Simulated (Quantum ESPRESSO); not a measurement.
```xyz
2
Lattice="-2.798 0.000 2.798 0.000 2.798 2.798 -2.798 2.798 0.000" Properties=species:S:1:pos:R:3 pbc="T T T" subject="MgS (F-43m): modes at Γ and the response to a field" method="DFT LDA, scalar-relativistic, plane waves, PseudoDojo norm-conserving pseudopotentials" program="Quantum ESPRESSO 7.5" settings_of_one_run="cutoff 92 Ry, 8×8×8 k-mesh, fixed occupations, response threshold 1.00e-18, field response on, q point (0, 0, 0)" notes="These are harmonic frequencies at zero temperature: anharmonic shifts and linewidths and thermal expansion are left out. The structure comes from a database and need not be the phase that is stable at ambient conditions." space_group_after_relaxation="F-43m" volume_per_atom="21.9 Å³" gap_on_the_k_mesh="3.35 eV" highest_optical_zone_centre_mode_no_lo_to_term="343.3 cm⁻¹" highest_mode_moved_by_the_lo_to_term="430.9 cm⁻¹" mean_high_frequency_dielectric_constant="4.21" largest_born_charge_in_size_third_of_the_trace="1.88 e" mean_static_dielectric_constant="6.64" imaginary_optical_modes_at_the_zone_centre_no_q_mesh_in_this_session="none"
Mg    0.000    0.000    0.000
S    -4.197    4.197    4.197
```

Wall times in the study that this comes from, which may hold more runs than are used here (LDA, MgS, 2 atoms), on shared hosts:

| program | run | k-mesh | cutoff | hardware | runs | wall time |
| --- | --- | --- | --- | --- | --- | --- |
| Quantum ESPRESSO's pw.x | SCF | 6×6×6 | 92 Ry | 4 MPI ranks of Intel Xeon Platinum 8488C (Sapphire Rapids) | 1 | 5.2 s |
| Quantum ESPRESSO's pw.x | cell relaxation | 8×8×8 | 110 Ry | 4 MPI ranks of Intel Xeon Platinum 8488C (Sapphire Rapids) | 1 | 48 s |
| Quantum ESPRESSO's pw.x | SCF | 8×8×8 | 92 Ry | 4 MPI ranks of Intel Xeon Platinum 8488C (Sapphire Rapids) | 10 | 6.6 to 14 s each |
| Quantum ESPRESSO's ph.x | phonons by linear response | 8×8×8 | 92 Ry | 4 MPI ranks of Intel Xeon Platinum 8488C (Sapphire Rapids) | 10 | 99 s to 2.7 min each |
| Quantum ESPRESSO's dynmat.x | zone-centre modes, IR and Raman | 8×8×8 | 92 Ry | 1 thread of Intel Xeon Platinum 8488C (Sapphire Rapids) | 3 | 0.71 to 0.79 s each |
| Quantum ESPRESSO's dynmat.x | zone-centre modes, IR and Raman (altered settings) | 8×8×8 | 92 Ry | 1 thread of Intel Xeon Platinum 8488C (Sapphire Rapids) | 1 | 0.72 s |

Each time is that of one step. Some steps read the files of earlier runs, which need not all be listed here.

[Host names and launcher messages were left out of these logs when they were recorded.]

[Logs are printed without paths, hosts, clocks, repeated set-up lines and the standing remarks that a program may print on its own settings, such as how far it seeks lower states.]

[Hosts, paths, dates, database ids (printed as entryN), source tags and the programs' standing remarks are cut or masked in the printed files.]
